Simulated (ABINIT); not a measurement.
## AlAs: electron–phonon self-energy of the band edges in ABINIT

Wanted: Fan–Migdal and Debye–Waller terms at the band edges of AlAs, and their convergence with the wavevector mesh.

Calculated with ABINIT 10.8.3; DFT PBEsol, scalar-relativistic, plane waves, PseudoDojo norm-conserving pseudopotentials.

This is a report of a sequence of runs, with most program output left out.

### 1. The structure

Symmetry: F-43m, No. 216, cubic system. Conventional cell: a = 5.661 Å, b = 5.661 Å, c = 5.661 Å, α = 90.00°, β = 90.00°, γ = 90.00°. Al has 4 As at 2.45 Å nearest. Nearest to As lie 4 Al at 2.45 Å. Farther neighbours are not listed.

Coordinates:

```cif
data_structure
_symmetry_space_group_name_H-M 'F-43m'
_symmetry_Int_Tables_number 216
_cell_length_a 5.6608
_cell_length_b 5.6608
_cell_length_c 5.6608
_cell_angle_alpha 90.000
_cell_angle_beta 90.000
_cell_angle_gamma 90.000
_cell_volume 181.40
loop_
_atom_site_label
_atom_site_type_symbol
_atom_site_symmetry_multiplicity
_atom_site_Wyckoff_symbol
_atom_site_fract_x
_atom_site_fract_y
_atom_site_fract_z
_atom_site_occupancy
Al1 Al 4 a 0.00000 0.00000 0.00000 1
As1 As 4 d 0.25000 0.25000 0.75000 1
```

### 2. Relaxing the structure

Gaps and masses hang on the geometry, which is therefore relaxed at this level first.

relax.abi reads:

```
# relaxation
ionmov 2
optcell 2
ecutsm 0.5
dilatmx 1.08
ntime 40
tolmxf 2.0d-06
tolvrs 1.0d-14
prtwf 0
prtden 0
chksymtnons 0

# basis, mesh and filling
ecut 42.0
ngkpt 6 6 6
nshiftk 1
shiftk 0.0 0.0 0.0
istwfk *1
occopt 1
nband 9
nstep 100
diemac 9.0
prtebands 0
prtgsr 0

# cell and atoms
acell 3*1.0 Angstrom
rprim 
    -2.8304 0.0 2.8304
    0.0 2.8304 2.8304
    -2.8304 2.8304 0.0
ntypat 2
znucl 13 33
natom 2
typat 1 2
xred 
    0.0 0.0 0.0
    0.25 0.25 0.25
pp_dirpath "./pseudo"
pseudos "Al.upf, As.upf"
```

The run is started by

```
> OMP_NUM_THREADS=1 mpirun -n 8 abinit relax.abi > relax.log
```

Run time: 15 s. Hardware: 8 MPI ranks of Arm Neoverse V2, shared host; peak memory 0.1 GiB; 2 min of CPU time.

Step by step:

| step | energy less that of the first step (eV) | largest force (eV/Å) | volume (Å³) |
| --- | --- | --- | --- |
| 1 | 0.0000 | 0.0000 | 45.35 |
| 2 | -0.0002 | 0.0000 | 45.42 |
| 3 | -0.0006 | 0.0000 | 45.68 |
| 4 | -0.0006 | 0.0000 | 45.69 |

| conventional cell, symmetrised | before | after | change |
| --- | --- | --- | --- |
| a (Å) | 5.661 | 5.675 | +0.2 % |
| b (Å) | 5.661 | 5.675 | +0.2 % |
| c (Å) | 5.661 | 5.675 | +0.2 % |
| volume (Å³/atom) | 22.67 | 22.84 | +0.7 % |

The relaxed structure:

```
Al As
1.0
    -2.83737    0.00000    2.83737
     0.00000    2.83737    2.83737
    -2.83737    2.83737    0.00000
Al As
1 1
Direct
  0.00000 0.00000 0.00000
  0.25000 0.25000 0.25000
```

Numbers from this step:

| Quantity | Value |
| --- | --- |
| free energy | -2946.5739 eV |
| volume per atom | 22.84 Å³ |
| pressure | 2.57e-5 GPa |

The cell grew by 0.7 % in volume.

### 3. Ground state

The ground state, with its potential written out for the Sternheimer part of the self-energy.

gs.abi reads:

```
# ground state
tolvrs 1.0d-16
prtden 1
prtwf 1

# basis, mesh and filling
ecut 42.0
ngkpt 8 8 8
nshiftk 1
shiftk 0.0 0.0 0.0
istwfk *1
occopt 1
nband 9
nstep 100
diemac 9.0
prtebands 0
prtgsr 0

# cell and atoms
acell 3*1.0 Angstrom
rprim 
    -2.837372235 0.0 2.837372235
    0.0 2.837372235 2.837372235
    -2.837372235 2.837372235 0.0
ntypat 2
znucl 13 33
natom 2
typat 1 2
xred 
    0.0 0.0 0.0
    0.25 0.25 0.25
pp_dirpath "./pseudo"
pseudos "Al.upf, As.upf"

prtpot 1
```

The run is started by

```
> OMP_NUM_THREADS=1 mpirun -n 8 abinit gs.abi > gs.log
```

Wall time 9.9 s (8 MPI ranks); peak memory 0.1 GiB; 78 s of CPU time.

Numbers from this step:

* free energy: -2946.5851 eV
* pressure: -0.02136 GPa

The run ends at a pressure of -0.02 GPa.

### 4. Linear response on the coarse mesh

Phonons and first-order potentials on the 4×4×4 mesh, with the field response for the long-range dipole terms.

dfpt.abi reads:

```
ndtset 9

# common to the responses
getwfk_filepath "gso_WFK"
nqpt 1
kptopt 3
rfphon 1
rfatpol 1 2
rfdir 1 1 1
tolvrs 1.0d-08
prtpot 1
prtwf 0
prepgkk 0

# d/dk
qpt1 0.0 0.0 0.0
kptopt1 2
rfphon1 0
rfelfd1 2
iscf1 -3
tolvrs1 0.0
tolwfr1 1.0d-18
prtwf1 1
prtpot1 0

# zone centre: displacements and field
qpt2 0.0 0.0 0.0
kptopt2 2
rfelfd2 3
getddk2 1

# the other wavevectors
qpt3 0.25 0.0 0.0
qpt4 0.5 0.0 0.0
qpt5 0.25 0.25 0.0
qpt6 0.5 0.25 0.0
qpt7 -0.25 0.25 0.0
qpt8 0.5 0.5 0.0
qpt9 -0.25 0.5 0.25
getwfq_filepath3 "gso_WFK"
getwfq_filepath4 "gso_WFK"
getwfq_filepath5 "gso_WFK"
getwfq_filepath6 "gso_WFK"
getwfq_filepath7 "gso_WFK"
getwfq_filepath8 "gso_WFK"
getwfq_filepath9 "gso_WFK"

# basis, mesh and filling
ecut 42.0
ngkpt 8 8 8
nshiftk 1
shiftk 0.0 0.0 0.0
istwfk *1
occopt 1
nband 9
nstep 100
diemac 9.0
prtebands 0
prtgsr 0

# cell and atoms
acell 3*1.0 Angstrom
rprim 
    -2.837372235 0.0 2.837372235
    0.0 2.837372235 2.837372235
    -2.837372235 2.837372235 0.0
ntypat 2
znucl 13 33
natom 2
typat 1 2
xred 
    0.0 0.0 0.0
    0.25 0.25 0.25
pp_dirpath "./pseudo"
pseudos "Al.upf, As.upf"
```

The run is started by

```
> OMP_NUM_THREADS=1 mpirun -n 8 abinit dfpt.abi > dfpt.log
```

It took 37 min on 8 MPI ranks; peak memory 0.25 GiB; 4.9 h of CPU time.

ε∞:

```
10.07  0.00  0.00
 0.00 10.07  0.00
 0.00  0.00 10.07
```

The ε∞ is isotropic, 10.07.

### 5. Bands for the sum, k-mesh 4×4×4

The sum over wavevectors needs wavefunctions at k + q, with a few empty bands.

nscf4_19.abi reads:

```
# bands on the mesh of the sum
iscf -2
getden_filepath "gso_DEN"
tolwfr 1.0d-16
nbdbuf 4
prtwf 1

# basis, mesh and filling
ecut 42.0
ngkpt 4 4 4
nshiftk 1
shiftk 0.0 0.0 0.0
istwfk *1
occopt 1
nband 23
nstep 100
diemac 9.0
prtebands 0
prtgsr 0

# cell and atoms
acell 3*1.0 Angstrom
rprim 
    -2.837372235 0.0 2.837372235
    0.0 2.837372235 2.837372235
    -2.837372235 2.837372235 0.0
ntypat 2
znucl 13 33
natom 2
typat 1 2
xred 
    0.0 0.0 0.0
    0.25 0.25 0.25
pp_dirpath "./pseudo"
pseudos "Al.upf, As.upf"
```

The run is started by

```
> OMP_NUM_THREADS=1 mpirun -n 8 abinit nscf4_19.abi > nscf4_19.log
```

It took 4.9 s on 8 MPI ranks; peak memory 0.08 GiB.

This step gave:

* gap on the mesh of this run: 1.338 eV

### 6. The electron–phonon self-energy, k-mesh 4×4×4, fine mesh 4×4×4

The Fan–Migdal and Debye–Waller terms at the band edges. High empty bands enter by the Sternheimer equation, and the divergence of polar coupling at the zone centre is integrated analytically.

eph_q4.abi reads:

```
# electron-phonon self-energy
optdriver 7
eph_task 4
getddb_filepath "merged_DDB"
getdvdb_filepath "merged_DVDB"
getwfk_filepath "nscf4_19o_WFK"
getpot_filepath "gso_POT"
ddb_ngqpt 4 4 4
eph_ngqpt_fine 4 4 4
eph_stern 1
eph_intmeth 1
zcut 0.01 eV
tmesh 0.0 100.0 9
gw_qprange 0
symsigma 1
eph_frohl_ntheta 12
nfreqsp 201
freqspmin -1.0 eV
freqspmax 1.0 eV
prtphdos 0
mixprec 1
boxcutmin 1.1
tolwfr 1.0d-14

# basis, mesh and filling
ecut 42.0
ngkpt 4 4 4
nshiftk 1
shiftk 0.0 0.0 0.0
istwfk *1
occopt 1
nband 19
nstep 100
diemac 9.0
prtebands 0
prtgsr 0

# cell and atoms
acell 3*1.0 Angstrom
rprim 
    -2.837372235 0.0 2.837372235
    0.0 2.837372235 2.837372235
    -2.837372235 2.837372235 0.0
ntypat 2
znucl 13 33
natom 2
typat 1 2
xred 
    0.0 0.0 0.0
    0.25 0.25 0.25
pp_dirpath "./pseudo"
pseudos "Al.upf, As.upf"
```

mrgddb.in reads:

```
merged_DDB
merged
8
dfpto_DS2_DDB
dfpto_DS3_DDB
dfpto_DS4_DDB
dfpto_DS5_DDB
dfpto_DS6_DDB
dfpto_DS7_DDB
dfpto_DS8_DDB
dfpto_DS9_DDB
```

mrgdv.in reads:

```
merged_DVDB
merged
28
dfpto_DS2_POT1
dfpto_DS2_POT4
dfpto_DS3_POT1
dfpto_DS3_POT2
dfpto_DS3_POT4
dfpto_DS3_POT5
dfpto_DS4_POT1
dfpto_DS4_POT2
dfpto_DS4_POT4
dfpto_DS4_POT5
dfpto_DS5_POT1
dfpto_DS5_POT4
dfpto_DS6_POT1
dfpto_DS6_POT2
dfpto_DS6_POT3
dfpto_DS6_POT4
dfpto_DS6_POT5
dfpto_DS6_POT6
dfpto_DS7_POT1
dfpto_DS7_POT3
dfpto_DS7_POT4
dfpto_DS7_POT6
dfpto_DS8_POT1
dfpto_DS8_POT4
dfpto_DS9_POT1
dfpto_DS9_POT2
dfpto_DS9_POT4
dfpto_DS9_POT5
```

The run is started by

```
> OMP_NUM_THREADS=1 mpirun -n 8 abinit eph_q4.abi > eph_q4.log
```

It took 4.9 s on 8 MPI ranks; peak memory 0.09 GiB.

Bands 1 to 9 are filled; E_QP and Z are left blank where the level sits near a pole and the linearised equation fails. Self energy, by row:

| T (K) | k1 | k2 | k3 | band | E_KS (eV) | E_QP (eV) | E_QP - E_KS (eV) | Re Sigma(E_KS) (eV) | Im Sigma(E_KS) (eV) | Z | Fan-Migdal (eV) | Debye-Waller (eV) |
| --- | --- | --- | --- | --- | --- | --- | --- | --- | --- | --- | --- | --- |
| 0 | 0 | 0 | 0 | 7 | 3.722 | 3.76 | 0.038 | 0.049 | 0 | 0.772 | -0.098 | 0.148 |
| 0 | 0 | 0 | 0 | 8 | 3.722 | 3.76 | 0.038 | 0.049 | 0 | 0.772 | -0.098 | 0.148 |
| 0 | 0 | 0 | 0 | 9 | 3.722 | 3.76 | 0.038 | 0.049 | 0 | 0.772 | -0.098 | 0.148 |
| 0 | 0 | 0 | 0 | 10 | 5.615 | 5.564 | -0.051 | -0.054 | 0 | 0.954 | -0.284 | 0.23 |
| 300 | 0 | 0 | 0 | 7 | 3.722 | 3.779 | 0.057 | 0.083 | -0.001 | 0.685 | -0.524 | 0.607 |
| 300 | 0 | 0 | 0 | 8 | 3.722 | 3.779 | 0.057 | 0.083 | -0.001 | 0.685 | -0.524 | 0.607 |
| 300 | 0 | 0 | 0 | 9 | 3.722 | 3.779 | 0.057 | 0.083 | -0.001 | 0.685 | -0.524 | 0.607 |
| 300 | 0 | 0 | 0 | 10 | 5.615 | 5.516 | -0.1 | -0.109 | -0.001 | 0.912 | -1.018 | 0.909 |
| 600 | 0 | 0 | 0 | 7 | 3.722 | 3.797 | 0.076 | 0.137 | -0.002 | 0.553 | -1.053 | 1.19 |
| 600 | 0 | 0 | 0 | 8 | 3.722 | 3.797 | 0.076 | 0.137 | -0.002 | 0.553 | -1.053 | 1.19 |
| 600 | 0 | 0 | 0 | 9 | 3.722 | 3.797 | 0.076 | 0.137 | -0.002 | 0.553 | -1.053 | 1.19 |
| 600 | 0 | 0 | 0 | 10 | 5.615 | 5.456 | -0.159 | -0.19 | -0.002 | 0.838 | -1.967 | 1.777 |
| 0 | 0.5 | 0.5 | 0 | 8 | 1.554 | 1.577 | 0.022 | 0.026 | -0.002 | 0.854 | -0.064 | 0.09 |
| 0 | 0.5 | 0.5 | 0 | 9 | 1.554 | 1.577 | 0.022 | 0.026 | -0.002 | 0.854 | -0.064 | 0.09 |
| 0 | 0.5 | 0.5 | 0 | 10 | 5.06 | 5.016 | -0.044 | -0.066 | -0.005 | 0.668 | -0.418 | 0.352 |
| 300 | 0.5 | 0.5 | 0 | 8 | 1.554 | 1.592 | 0.038 | 0.049 | -0.004 | 0.766 | -0.308 | 0.358 |
| 300 | 0.5 | 0.5 | 0 | 9 | 1.554 | 1.592 | 0.038 | 0.049 | -0.004 | 0.766 | -0.308 | 0.358 |
| 300 | 0.5 | 0.5 | 0 | 10 | 5.06 | 5.009 | -0.051 | -0.086 | -0.008 | 0.586 | -1.55 | 1.463 |
| 600 | 0.5 | 0.5 | 0 | 8 | 1.554 | 1.603 | 0.049 | 0.076 | -0.007 | 0.645 | -0.624 | 0.7 |
| 600 | 0.5 | 0.5 | 0 | 9 | 1.554 | 1.603 | 0.049 | 0.076 | -0.007 | 0.645 | -0.624 | 0.7 |
| 600 | 0.5 | 0.5 | 0 | 10 | 5.06 | - | - | -0.121 | -0.013 | - | -2.991 | 2.871 |

Non-adiabatic Allen-Heine-Cardona theory, fixed cell. Shift of the fundamental gap, on the mass shell against temperature:

| temperature (K) | shift of the fundamental gap, on the mass shell (meV) |
| --- | --- |
| 0 | -115 |
| 100 | -122 |
| 200 | -143 |
| 300 | -169 |
| 400 | -198 |
| 500 | -228 |
| 600 | -258 |
| 700 | -288 |
| 800 | -319 |

### 7. Self-energy, k-mesh 8×8×8, fine mesh 8×8×8

A denser mesh for the sum, with the potentials interpolated from the coarse one.

eph_q8.abi, as its differences from eph_q4.abi of step 6:

```diff
@@ -5,6 +5,6 @@
 getdvdb_filepath "merged_DVDB"
-getwfk_filepath "nscf4_19o_WFK"
+getwfk_filepath "nscf8_19o_WFK"
 getpot_filepath "gso_POT"
 ddb_ngqpt 4 4 4
-eph_ngqpt_fine 4 4 4
+eph_ngqpt_fine 8 8 8
 eph_stern 1
@@ -26,3 +26,3 @@
 ecut 42.0
-ngkpt 4 4 4
+ngkpt 8 8 8
 nshiftk 1
```

The run is started by

```
> OMP_NUM_THREADS=1 mpirun -n 8 abinit eph_q8.abi > eph_q8.log
```

Elapsed: 12 s, on 8 MPI ranks; peak memory 0.13 GiB; 97 s of CPU time.

Bands 1 to 9 are filled; E_QP and Z are left blank where the level sits near a pole and the linearised equation fails. Self energy, by row:

| T (K) | k1 | k2 | k3 | band | E_KS (eV) | E_QP (eV) | E_QP - E_KS (eV) | Re Sigma(E_KS) (eV) | Im Sigma(E_KS) (eV) | Z | Fan-Migdal (eV) | Debye-Waller (eV) |
| --- | --- | --- | --- | --- | --- | --- | --- | --- | --- | --- | --- | --- |
| 0 | 0 | 0 | 0 | 7 | 3.722 | 3.759 | 0.038 | 0.041 | -0.001 | 0.91 | -0.11 | 0.151 |
| 0 | 0 | 0 | 0 | 8 | 3.722 | 3.759 | 0.038 | 0.041 | -0.001 | 0.91 | -0.11 | 0.151 |
| 0 | 0 | 0 | 0 | 9 | 3.722 | 3.759 | 0.038 | 0.041 | -0.001 | 0.91 | -0.11 | 0.151 |
| 0 | 0 | 0 | 0 | 10 | 5.615 | 5.592 | -0.024 | -0.029 | -0.002 | 0.826 | -0.263 | 0.234 |
| 300 | 0 | 0 | 0 | 7 | 3.722 | 3.79 | 0.068 | 0.083 | -0.002 | 0.827 | -0.56 | 0.643 |
| 300 | 0 | 0 | 0 | 8 | 3.722 | 3.79 | 0.068 | 0.083 | -0.002 | 0.827 | -0.56 | 0.643 |
| 300 | 0 | 0 | 0 | 9 | 3.722 | 3.79 | 0.068 | 0.083 | -0.002 | 0.827 | -0.56 | 0.643 |
| 300 | 0 | 0 | 0 | 10 | 5.615 | 5.554 | -0.061 | -0.08 | -0.003 | 0.77 | -1.042 | 0.962 |
| 600 | 0 | 0 | 0 | 7 | 3.722 | 3.826 | 0.105 | 0.147 | -0.003 | 0.712 | -1.115 | 1.262 |
| 600 | 0 | 0 | 0 | 8 | 3.722 | 3.826 | 0.105 | 0.147 | -0.003 | 0.712 | -1.115 | 1.262 |
| 600 | 0 | 0 | 0 | 9 | 3.722 | 3.826 | 0.105 | 0.147 | -0.003 | 0.712 | -1.115 | 1.262 |
| 600 | 0 | 0 | 0 | 10 | 5.615 | 5.514 | -0.101 | -0.149 | -0.005 | 0.68 | -2.031 | 1.883 |
| 0 | 0.5 | 0.5 | 0 | 8 | 1.554 | 1.558 | 0.003 | 0.005 | -0.004 | 0.71 | -0.087 | 0.092 |
| 0 | 0.5 | 0.5 | 0 | 9 | 1.554 | 1.558 | 0.003 | 0.005 | -0.004 | 0.71 | -0.087 | 0.092 |
| 0 | 0.5 | 0.5 | 0 | 10 | 5.06 | 5.026 | -0.034 | -0.037 | -0.001 | 0.922 | -0.398 | 0.36 |
| 300 | 0.5 | 0.5 | 0 | 8 | 1.554 | - | - | 0.029 | -0.024 | - | -0.35 | 0.379 |
| 300 | 0.5 | 0.5 | 0 | 9 | 1.554 | - | - | 0.029 | -0.024 | - | -0.35 | 0.379 |
| 300 | 0.5 | 0.5 | 0 | 10 | 5.06 | 5.005 | -0.055 | -0.063 | -0.001 | 0.876 | -1.613 | 1.55 |
| 600 | 0.5 | 0.5 | 0 | 8 | 1.554 | - | - | 0.048 | -0.058 | - | -0.694 | 0.742 |
| 600 | 0.5 | 0.5 | 0 | 9 | 1.554 | - | - | 0.048 | -0.058 | - | -0.694 | 0.742 |
| 600 | 0.5 | 0.5 | 0 | 10 | 5.06 | 4.976 | -0.084 | -0.105 | -0.003 | 0.8 | -3.149 | 3.044 |

Non-adiabatic Allen-Heine-Cardona theory, fixed cell. Shift of the fundamental gap, on the mass shell against temperature:

| temperature (K) | shift of the fundamental gap, on the mass shell (meV) |
| --- | --- |
| 0 | -78 |
| 100 | -89 |
| 200 | -113 |
| 300 | -146 |
| 400 | -180 |
| 500 | -215 |
| 600 | -252 |
| 700 | -288 |
| 800 | -325 |

On the mass shell the zero-point shift moves by +37 meV from the mesh before.

### 8. Self-energy, k-mesh 12×12×12, fine mesh 12×12×12

eph_q12.abi, as its differences from eph_q8.abi of step 7:

```diff
@@ -5,6 +5,6 @@
 getdvdb_filepath "merged_DVDB"
-getwfk_filepath "nscf8_19o_WFK"
+getwfk_filepath "nscf12_19o_WFK"
 getpot_filepath "gso_POT"
 ddb_ngqpt 4 4 4
-eph_ngqpt_fine 8 8 8
+eph_ngqpt_fine 12 12 12
 eph_stern 1
@@ -26,3 +26,3 @@
 ecut 42.0
-ngkpt 8 8 8
+ngkpt 12 12 12
 nshiftk 1
```

The run is started by

```
> OMP_NUM_THREADS=1 mpirun -n 8 abinit eph_q12.abi > eph_q12.log
```

Run time: 23 s. Hardware: 8 MPI ranks; peak memory 0.18 GiB.

Bands 1 to 9 are filled; E_QP and Z are left blank where the level sits near a pole and the linearised equation fails. Self energy, by row:

| T (K) | k1 | k2 | k3 | band | E_KS (eV) | E_QP (eV) | E_QP - E_KS (eV) | Re Sigma(E_KS) (eV) | Im Sigma(E_KS) (eV) | Z | Fan-Migdal (eV) | Debye-Waller (eV) |
| --- | --- | --- | --- | --- | --- | --- | --- | --- | --- | --- | --- | --- |
| 0 | 0 | 0 | 0 | 7 | 3.722 | 3.758 | 0.036 | 0.039 | -0.001 | 0.912 | -0.113 | 0.152 |
| 0 | 0 | 0 | 0 | 8 | 3.722 | 3.758 | 0.036 | 0.039 | -0.001 | 0.912 | -0.113 | 0.152 |
| 0 | 0 | 0 | 0 | 9 | 3.722 | 3.758 | 0.036 | 0.039 | -0.001 | 0.912 | -0.113 | 0.152 |
| 0 | 0 | 0 | 0 | 10 | 5.615 | - | - | -0.046 | -0.02 | - | -0.282 | 0.236 |
| 300 | 0 | 0 | 0 | 7 | 3.722 | 3.786 | 0.065 | 0.085 | -0.004 | 0.759 | -0.577 | 0.662 |
| 300 | 0 | 0 | 0 | 8 | 3.722 | 3.786 | 0.065 | 0.085 | -0.004 | 0.759 | -0.577 | 0.662 |
| 300 | 0 | 0 | 0 | 9 | 3.722 | 3.786 | 0.065 | 0.085 | -0.004 | 0.759 | -0.577 | 0.662 |
| 300 | 0 | 0 | 0 | 10 | 5.615 | - | - | -0.103 | -0.027 | - | -1.092 | 0.989 |
| 600 | 0 | 0 | 0 | 7 | 3.722 | 3.813 | 0.091 | 0.158 | -0.01 | 0.576 | -1.142 | 1.299 |
| 600 | 0 | 0 | 0 | 8 | 3.722 | 3.813 | 0.091 | 0.158 | -0.01 | 0.576 | -1.142 | 1.299 |
| 600 | 0 | 0 | 0 | 9 | 3.722 | 3.813 | 0.091 | 0.158 | -0.01 | 0.576 | -1.142 | 1.299 |
| 600 | 0 | 0 | 0 | 10 | 5.615 | - | - | -0.185 | -0.041 | - | -2.123 | 1.938 |
| 0 | 0.5 | 0.5 | 0 | 8 | 1.554 | - | - | -0.021 | -0.046 | - | -0.113 | 0.093 |
| 0 | 0.5 | 0.5 | 0 | 9 | 1.554 | - | - | -0.021 | -0.046 | - | -0.113 | 0.093 |
| 0 | 0.5 | 0.5 | 0 | 10 | 5.06 | 5.028 | -0.031 | -0.033 | -0.001 | 0.954 | -0.395 | 0.363 |
| 300 | 0.5 | 0.5 | 0 | 8 | 1.554 | - | - | -0.013 | -0.081 | - | -0.403 | 0.39 |
| 300 | 0.5 | 0.5 | 0 | 9 | 1.554 | - | - | -0.013 | -0.081 | - | -0.403 | 0.39 |
| 300 | 0.5 | 0.5 | 0 | 10 | 5.06 | 5.005 | -0.055 | -0.06 | -0.001 | 0.912 | -1.655 | 1.596 |
| 600 | 0.5 | 0.5 | 0 | 8 | 1.554 | - | - | -0.016 | -0.137 | - | -0.779 | 0.763 |
| 600 | 0.5 | 0.5 | 0 | 9 | 1.554 | - | - | -0.016 | -0.137 | - | -0.779 | 0.763 |
| 600 | 0.5 | 0.5 | 0 | 10 | 5.06 | 4.972 | -0.088 | -0.104 | -0.002 | 0.847 | -3.239 | 3.135 |

Non-adiabatic Allen-Heine-Cardona theory, fixed cell. Table of shift of the fundamental gap, on the mass shell by temperature:

| temperature (K) | shift of the fundamental gap, on the mass shell (meV) |
| --- | --- |
| 0 | -72 |
| 100 | -83 |
| 200 | -111 |
| 300 | -145 |
| 400 | -183 |
| 500 | -222 |
| 600 | -262 |
| 700 | -302 |
| 800 | -343 |

On the mass shell the zero-point shift moves by +6 meV from the mesh before.

### 9. Bands for the sum, k-mesh 16×16×16

The geometry of step 5 again, with the k-mesh changed.

nscf16_19.abi, as its differences from nscf4_19.abi of step 5:

```diff
@@ -9,3 +9,3 @@
 ecut 42.0
-ngkpt 4 4 4
+ngkpt 16 16 16
 nshiftk 1
```

The mesh is denser.

The run is started by

```
> OMP_NUM_THREADS=1 mpirun -n 8 abinit nscf16_19.abi > nscf16_19.log
```

Elapsed: 50 s, on 8 MPI ranks; peak memory 0.11 GiB; 6.6 min of CPU time.

### 10. The electron–phonon self-energy, k-mesh 16×16×16, fine mesh 16×16×16

eph_q16.abi, as its differences from eph_q12.abi of step 8:

```diff
@@ -5,6 +5,6 @@
 getdvdb_filepath "merged_DVDB"
-getwfk_filepath "nscf12_19o_WFK"
+getwfk_filepath "nscf16_19o_WFK"
 getpot_filepath "gso_POT"
 ddb_ngqpt 4 4 4
-eph_ngqpt_fine 12 12 12
+eph_ngqpt_fine 16 16 16
 eph_stern 1
@@ -26,3 +26,3 @@
 ecut 42.0
-ngkpt 12 12 12
+ngkpt 16 16 16
 nshiftk 1
```

The run is started by

```
> OMP_NUM_THREADS=1 mpirun -n 8 abinit eph_q16.abi > eph_q16.log
```

Wall time 46 s (8 MPI ranks); peak memory 0.27 GiB; 6.1 min of CPU time.

Bands 1 to 9 are filled; E_QP and Z are left blank where the level sits near a pole and the linearised equation fails. Self energy, by row:

| T (K) | k1 | k2 | k3 | band | E_KS (eV) | E_QP (eV) | E_QP - E_KS (eV) | Re Sigma(E_KS) (eV) | Im Sigma(E_KS) (eV) | Z | Fan-Migdal (eV) | Debye-Waller (eV) |
| --- | --- | --- | --- | --- | --- | --- | --- | --- | --- | --- | --- | --- |
| 0 | 0 | 0 | 0 | 7 | 3.722 | 3.757 | 0.035 | 0.039 | -0.001 | 0.905 | -0.114 | 0.152 |
| 0 | 0 | 0 | 0 | 8 | 3.722 | 3.757 | 0.035 | 0.039 | -0.001 | 0.905 | -0.114 | 0.152 |
| 0 | 0 | 0 | 0 | 9 | 3.722 | 3.757 | 0.035 | 0.039 | -0.001 | 0.905 | -0.114 | 0.152 |
| 0 | 0 | 0 | 0 | 10 | 5.615 | 5.582 | -0.034 | -0.037 | -0.001 | 0.91 | -0.273 | 0.236 |
| 300 | 0 | 0 | 0 | 7 | 3.722 | 3.801 | 0.08 | 0.081 | -0.007 | 0.988 | -0.591 | 0.672 |
| 300 | 0 | 0 | 0 | 8 | 3.722 | 3.801 | 0.08 | 0.081 | -0.007 | 0.988 | -0.591 | 0.672 |
| 300 | 0 | 0 | 0 | 9 | 3.722 | 3.801 | 0.08 | 0.081 | -0.007 | 0.988 | -0.591 | 0.672 |
| 300 | 0 | 0 | 0 | 10 | 5.615 | 5.527 | -0.088 | -0.099 | -0.005 | 0.895 | -1.103 | 1.004 |
| 600 | 0 | 0 | 0 | 7 | 3.722 | - | - | 0.143 | -0.02 | - | -1.176 | 1.319 |
| 600 | 0 | 0 | 0 | 8 | 3.722 | - | - | 0.143 | -0.02 | - | -1.176 | 1.319 |
| 600 | 0 | 0 | 0 | 9 | 3.722 | - | - | 0.143 | -0.02 | - | -1.176 | 1.319 |
| 600 | 0 | 0 | 0 | 10 | 5.615 | 5.442 | -0.174 | -0.188 | -0.014 | 0.924 | -2.155 | 1.967 |
| 0 | 0.5 | 0.5 | 0 | 8 | 1.554 | - | - | 0.007 | -0.031 | - | -0.086 | 0.093 |
| 0 | 0.5 | 0.5 | 0 | 9 | 1.554 | - | - | 0.007 | -0.031 | - | -0.086 | 0.093 |
| 0 | 0.5 | 0.5 | 0 | 10 | 5.06 | 5.03 | -0.03 | -0.032 | 0 | 0.957 | -0.395 | 0.363 |
| 300 | 0.5 | 0.5 | 0 | 8 | 1.554 | 1.588 | 0.033 | 0.037 | -0.065 | 0.896 | -0.358 | 0.395 |
| 300 | 0.5 | 0.5 | 0 | 9 | 1.554 | 1.588 | 0.033 | 0.037 | -0.065 | 0.896 | -0.358 | 0.395 |
| 300 | 0.5 | 0.5 | 0 | 10 | 5.06 | 5.006 | -0.054 | -0.06 | -0.001 | 0.907 | -1.679 | 1.62 |
| 600 | 0.5 | 0.5 | 0 | 8 | 1.554 | 1.607 | 0.053 | 0.068 | -0.123 | 0.774 | -0.706 | 0.775 |
| 600 | 0.5 | 0.5 | 0 | 9 | 1.554 | 1.607 | 0.053 | 0.068 | -0.123 | 0.774 | -0.706 | 0.775 |
| 600 | 0.5 | 0.5 | 0 | 10 | 5.06 | 4.972 | -0.088 | -0.106 | -0.002 | 0.828 | -3.288 | 3.183 |

Non-adiabatic Allen-Heine-Cardona theory, fixed cell. The shift of the fundamental gap, on the mass shell by temperature:

| temperature (K) | shift of the fundamental gap, on the mass shell (meV) |
| --- | --- |
| 0 | -71 |
| 100 | -81 |
| 200 | -108 |
| 300 | -141 |
| 400 | -175 |
| 500 | -212 |
| 600 | -249 |
| 700 | -286 |
| 800 | -324 |

On the mass shell the zero-point shift moves by +1 meV from the mesh before.

[end of part 1 of 2]

[Launcher and loader lines and one remark on files are left out of these logs.]

[Logs are printed without paths, hosts, clocks, repeated set-up lines and the standing remarks that a program may print on its own settings, such as how far it seeks lower states.]

[Hosts, paths, dates, database ids (printed as entryN), source tags and the programs' standing remarks are cut or masked in the printed files.]
